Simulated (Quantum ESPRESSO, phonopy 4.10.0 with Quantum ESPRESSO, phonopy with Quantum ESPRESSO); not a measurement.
# PmS (Fm-3m): two roads to the force constants, part 2 of 2

Aim: phonons of PmS (Fm-3m) by perturbation theory and by displaced supercells.

Quantum ESPRESSO 7.5; DFT PBE, scalar-relativistic, plane waves, PseudoDojo norm-conserving, 4f in core pseudopotentials.

So far. Step 8 (Sums over the zone): At 300 K the heat capacity has reached 93 % of the Dulong-Petit value. Step 9 (Zone-centre analysis): The rule moves no optical mode by more than 0.1 cm⁻¹. The relaxed cell has a = 5.696 Å (conventional setting).

### 14. From forces to phonons

Forces over shifts give the constants, and symmetry fills in the rest; only wavevectors that fit the supercell are exact.

This step: DFT PBE, scalar-relativistic, plane waves, PseudoDojo norm-conserving, 4f in core pseudopotentials (phonopy 4.10.0 with Quantum ESPRESSO 7.5).

phonons.py reads:

```python
import numpy as np
from ase.io import read
from phonopy import Phonopy
from phonopy.structure.atoms import PhonopyAtoms

cell = PhonopyAtoms(symbols=['Pm', 'S'],
                    cell=[[-2.84804051, 0.0, 2.84804051], [0.0, 2.84804051, 2.84804051], [-2.84804051, 2.84804051, 0.0]],
                    scaled_positions=[[0.0, 0.0, 0.0], [0.5, 0.5, 0.5]])
ph = Phonopy(cell, supercell_matrix=np.diag([2, 2, 2]), primitive_matrix=np.eye(3))
ph.generate_displacements(distance=0.02)
n = len(ph.supercells_with_displacements)
print('displaced supercells:', n, 'of', len(ph.supercell), 'atoms')
forces = np.array([read(f'disp-{i + 1:03d}.out', format='espresso-out').get_forces() for i in range(n)])
ph.forces = forces - forces.mean(axis=1, keepdims=True)
ph.produce_force_constants()
ph.symmetrize_force_constants()
ph.run_mesh([2, 2, 2], is_gamma_center=True)
m = ph.get_mesh_dict()
for q, w, f in zip(m['qpoints'], m['weights'], m['frequencies']):
    print('q', np.round(q, 4), 'weight', w, 'THz', np.round(f, 3))
ph.run_mesh([15, 15, 15], is_gamma_center=True)
ph.run_thermal_properties(temperatures=[100, 300, 600, 900], cutoff_frequency=0.05)
for t, F, S, C in zip(*ph.thermal_properties.thermal_properties):
    print(f'T {t:.0f} K  F {F:.3f} kJ/mol  S {S:.3f} J/K/mol  Cv {C:.3f} J/K/mol')
```

On the command line:

```sh
> python phonons.py
```

Numbers from this step:

```yaml
mean_frequency: 169.4 cm⁻¹
logarithmic_mean_frequency: 141 cm⁻¹
lowest_frequency_on_the_path: 0 cm⁻¹
lowest_mode_on_the_q_mesh_acoustic_ones_at_the_zone_centre_apart: 62.19 cm⁻¹
zero_point_energy_per_atom: 31.5 meV
heat_capacity_at_300_k: 23.30 J/(mol atoms K)
vibrational_entropy_at_300_k: 35.58 J/(mol atoms K)
```

No LO-TO term; unit eigenvectors of the mass-weighted matrix. The modes at Γ (shares of kinetic energy by element, %):

```
mode  frequency (cm⁻¹)  symmetry  Pm %  S %
   1               0.0       T1u    82   18
   2               0.0       T1u    82   18
   3               0.0       T1u    82   18
   4             258.7       T1u    18   82
   5             258.7       T1u    18   82
   6             258.7       T1u    18   82
```

Frequencies (cm⁻¹) at each irreducible wavevector; negative means imaginary. Frequencies by wavevector:

```
q (fractions)  star  mode 1  mode 2  mode 3  mode 4  mode 5  mode 6
        0 0 0     1       0       0       0   258.7   258.7   258.7
     -0.5 0 0     4   62.19   101.5   101.5   258.4   258.4     271
  -0.5 -0.5 0     3   77.21   77.21   81.27   255.1   255.1   259.2
```

Phonopy, no LO-TO term. The phonon branches at the labelled points (cm⁻¹):

```
    point  branch 1  branch 2  branch 3  branch 4  branch 5  branch 6
        Γ         0         0         0       259       259       259
  halfway        48        48       103       249       262       262
        X        77        77        81       255       255       259
  halfway        79        80        83       255       256       261
        U        73        86        96       253       257       264
jump to K        73        86        96       253       257       264
  halfway        42        78        98       252       259       267
        Γ         0         0         0       259       259       259
  halfway        53        74        74       258       258       263
        L        62       102       102       258       258       271
  halfway        70        89       104       254       261       266
        W        73        73       108       248       263       263
  halfway        75        78        94       252       259       262
        X        77        77        81       255       255       259
```

The phonon density of states has structure finer than the step of the table below, so its rows give means over 10 cm⁻¹, whole bins alone (the curve runs from -10 to 289 cm⁻¹). Peaks (cm⁻¹: height): Pm 70.9: 0.0522, 85.9: 0.0597, 102.8: 0.0765, 260.8: 0.016; S 260.8: 0.201.

Phonopy on the run's constants, 17x17x17 mesh, Gaussian sigma 2.1 cm-1. Phonon density of states against wavenumber; means over each step; values in 1/cm⁻¹/cell:

```
wavenumber (cm⁻¹)       Pm        S
                0   4.9e-5   1.1e-5
               10   3.2e-4   6.7e-5
               20  0.00150   3.0e-4
               30  0.00352   6.3e-4
               40  0.00778  0.00119
               50   0.0150  0.00187
               60   0.0331  0.00279
               70   0.0494  0.00426
               80   0.0468  0.00369
               90   0.0458  0.00210
              100   0.0579  0.00125
              110   0.0205   1.9e-4
              120   1.2e-5        0
              130        0        0
              140        0        0
              150        0        0
              160        0        0
              170        0        0
              180        0        0
              190        0        0
              200        0        0
              210        0        0
              220        0        0
              230        0        0
              240   5.1e-6   3.8e-4
              250  0.00242   0.0705
              260   0.0124    0.163
              270  0.00353   0.0470
              280   2.4e-6   1.1e-4
```

Harmonic thermodynamic functions per atom, summed over the density of states scaled to three modes an atom; melting is ignored. Thermodynamic functions:

```
T (K)  F_vib (meV/atom)  S (J/mol-atom/K)  C_V (J/mol-atom/K)
    0              31.5                 0                   0
   50             30.63             5.158               8.586
  100             25.79              13.4               15.52
  200              4.71             26.45               21.53
  300            -27.69             35.58                23.3
  400            -68.24             42.39               23.99
  500            -115.1             47.78               24.32
  600              -167             52.23               24.51
  700            -223.1             56.02               24.62
  800            -282.9             59.31                24.7
  900            -345.9             62.23               24.75
 1000            -411.8             64.84               24.79
```

The path and the densities of states were interpolated afterwards from the same force constants.

### 15. Side by side: QE ph.x and QE displaced cells

Worked out from the results:

```
root-mean-square difference             : 0.03 cm⁻¹
largest difference                      : 0.09 cm⁻¹
root-mean-square difference on the path : 0 cm⁻¹
largest difference on the path          : 0.1 cm⁻¹
```

The two runs side by side. Further quantities:

```
                 quantity  QE ph.x  QE displaced cells
CPU time (s, shared host)     1100                1900
```

The interpolated bands of the two lie on top of each other.

At the solved wavevectors the largest difference (acoustic modes at Γ apart) is 0.03 % of the highest mode.

### 16. Results

```yaml
space_group_after_relaxation: Fm-3m
volume_per_atom: 23.1 Å³
highest_optical_zone_centre_mode_no_lo_to_term: 258.7 cm⁻¹
q_mesh: 2×2×2
lowest_mode_on_the_q_mesh_acoustic_ones_at_the_zone_centre_apart: 62.1 cm⁻¹
zero_point_energy_per_atom: 31.8 meV
heat_capacity_at_300_k: 23.3 J/(mol atoms K)
vibrational_entropy_at_300_k: 35.3 J/(mol atoms K)
imaginary_modes_on_the_q_mesh: none
```

What this shows: QE ph.x and QE displaced cells agree to 0.09 cm⁻¹ (0.03 % of the highest mode compared) on all solved modes but the acoustic ones at Γ, without the LO-TO term. PmS (Fm-3m) is dynamically stable on the 2×2×2 mesh; its spectrum reaches 271 cm⁻¹. At the PBE level the optical modes of PmS (Fm-3m) at the zone centre lie at 259 cm⁻¹. The spectrum has a gap from 109 to 248 cm⁻¹. These are harmonic frequencies at zero temperature: anharmonic shifts and linewidths and thermal expansion are left out. Spin-orbit coupling is left out, which can matter for the heavy elements here. In a metal the frequencies hang on the k mesh and the smearing, most of all near Kohn anomalies. The runs are without spin polarisation, although the cell has an odd electron count or an open d or f shell, so a magnetic state was not tested. The 4f electrons are frozen in the core as for a trivalent ion, so their moments and any magnetic order are left out. The relaxation ran at 44 Ry, under the 57 Ry recommended for these files; the stress of so short a basis can leave the cell about one per cent too small. The q mesh stands for a supercell only 8.1 Å across, so branches between the solved wavevectors are rough. The structure comes from a database and need not be the phase that is stable at ambient conditions.

Wall times in the study that this comes from, which may hold more runs than are used here (PBE, PmS, cutoff 44 Ry), on shared hosts:

| program | run | atoms | k-mesh | q-mesh | supercell | hardware | runs | wall time |
| --- | --- | --- | --- | --- | --- | --- | --- | --- |
| Quantum ESPRESSO's pw.x | SCF | 2 | 6×6×6 | – | – | 4 MPI ranks of Intel Xeon Platinum 8488C (Sapphire Rapids) | 1 | 2.6 s |
| Quantum ESPRESSO's pw.x | cell relaxation | 2 | 10×10×10 | – | – | 4 MPI ranks of Intel Xeon Platinum 8488C (Sapphire Rapids) | 1 | 14 s |
| Quantum ESPRESSO's pw.x | SCF | 2 | 10×10×10 | – | – | 4 MPI ranks of Intel Xeon Platinum 8488C (Sapphire Rapids) | 1 | 5.8 s |
| Quantum ESPRESSO's ph.x | phonons by linear response | 2 | 10×10×10 | 2×2×2 | – | 4 MPI ranks of Intel Xeon Platinum 8488C (Sapphire Rapids) | 1 | 4.3 min |
| Quantum ESPRESSO's q2r.x | real-space force constants | 2 | 10×10×10 | 2×2×2 | – | 1 thread of Intel Xeon Platinum 8488C (Sapphire Rapids) | 1 | 0.63 s |
| Quantum ESPRESSO's matdyn.x | phonon dispersion | 2 | 10×10×10 | 2×2×2 | – | 1 thread of Intel Xeon Platinum 8488C (Sapphire Rapids) | 2 | 0.61 to 0.63 s each |
| Quantum ESPRESSO's matdyn.x | phonon density of states | 2 | 10×10×10 | 2×2×2 | – | 1 thread of Intel Xeon Platinum 8488C (Sapphire Rapids) | 1 | 2.5 s |
| Quantum ESPRESSO's dynmat.x | zone-centre modes, IR and Raman | 2 | 10×10×10 | – | – | 1 thread of Intel Xeon Platinum 8488C (Sapphire Rapids) | 1 | 0.6 s |
| Quantum ESPRESSO's pw.x | SCF | 16 in the unit cell | 5×5×5 | – | 2×2×2 | 1 thread of Intel Xeon Platinum 8488C (Sapphire Rapids) | 2 | 16 to 17 min each |

Each time is that of one step. Some steps read the files of earlier runs, which need not all be listed here.

[Host names and launcher messages were left out of these logs when they were recorded.]

[Logs are printed without paths, hosts, clocks, repeated set-up lines and the standing remarks that a program may print on its own settings, such as how far it seeks lower states.]

[Hosts, paths, dates, database ids (printed as entryN), source tags and the programs' standing remarks are cut or masked in the printed files.]
